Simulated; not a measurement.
## SiC (P6_3mc): largest Born charge in size, a third of the trace against volume, fitted and tested on a withheld row

System: SiC (P6_3mc), 4 C and 4 Si in the cell. From the study “Phonons of SiC (P6_3mc) against volume”.

Method: DFT PBE, scalar-relativistic, plane waves, PAW; PAW set soft_1. Settings shared by all rows: cutoff 420 eV, 9×9×4 k-mesh. Only the zone centre was solved, so an instability at another wavevector cannot show here.

Each row is one cell with its response, relaxed at fixed volume as far as symmetry leaves anything free; energies are extrapolated to zero smearing, and E0 is that at rest; the axis is the Cartesian z axis of the cell; shape and atoms are relaxed in each cell where symmetry leaves them free.

Computed values, one withheld:

| volume (Å³/atom) | largest Born charge in size, a third of the trace (e) |
| --- | --- |
| 9.4478 | 2.8478 |
| 9.6578 | 2.8305 |
| 9.8677 | 2.8132 |
| 10.078 | 2.7961 |
| 10.288 | ? |
| 10.393 | 2.7705 |
| 10.498 | 2.7619 |
| 10.708 | 2.7450 |
| 10.917 | 2.7280 |
| 11.127 | 2.7112 |

What largest Born charge in size, a third of the trace should the row at volume = 10.288 Å³/atom hold? Fit a suitable law to the other rows.

**Law.** No simple law fixes how Z* follows the volume; over a few percent its logarithm is smooth, so a cubic in u = ln(V/10.393) is fitted. In symbols, ln Z* = c0 + c1 u + c2 u² + c3 u³, with largest Born charge in size, a third of the trace in e.

**Fit.** Least squares on 9 rows gives c0 = 1.019, c1 = -0.30435, c2 = -0.171772 and c3 = -0.076608.

| volume (Å³/atom) | ln Z* | computed | fit | computed − fit |
| --- | --- | --- | --- | --- |
| 9.4478 | 1.0465 | 2.8478 | 2.84774 | 0.00006 |
| 9.6578 | 1.0405 | 2.8305 | 2.83045 | 0.00005 |
| 9.8677 | 1.0343 | 2.8132 | 2.81323 | -0.00003 |
| 10.078 | 1.0282 | 2.7961 | 2.79605 | 0.00005 |
| 10.393 | 1.0190 | 2.7705 | 2.77042 | 0.00008 |
| 10.498 | 1.0159 | 2.7619 | 2.76191 | -0.00001 |
| 10.708 | 1.0098 | 2.7450 | 2.74493 | 0.00007 |
| 10.917 | 1.0036 | 2.7280 | 2.72810 | -0.00010 |
| 11.127 | 0.9974 | 2.7112 | 2.71124 | -0.00004 |

At u = 0 the slope d ln Z* / d ln V is -0.304, so Z* falls as the cell expands.

**Prediction.** At volume = 10.288 Å³/atom, the fit gives ln Z* = 1.0221, so the law predicts 2.77895 e. The computed value is 2.7789 e, within one unit of its last digit of the prediction. The row lies between fitted rows, so this is an interpolation.

Measured cost of this study's runs, whether or not they are used above (PBE, SiC, 8 atoms, k-mesh 9×9×4, cutoff 420 eV), all on 8 threads of AMD EPYC 9B45 (Zen 5), shared host:

| run | runs | wall time |
| --- | --- | --- |
| cell relaxation | 11 | 1.4 to 2.2 s each |
| DFPT phonons | 10 | 13 to 15 s each |

[Hosts, paths, dates, database ids (printed as entryN), source tags and the programs' standing remarks are cut or masked in the printed files.]
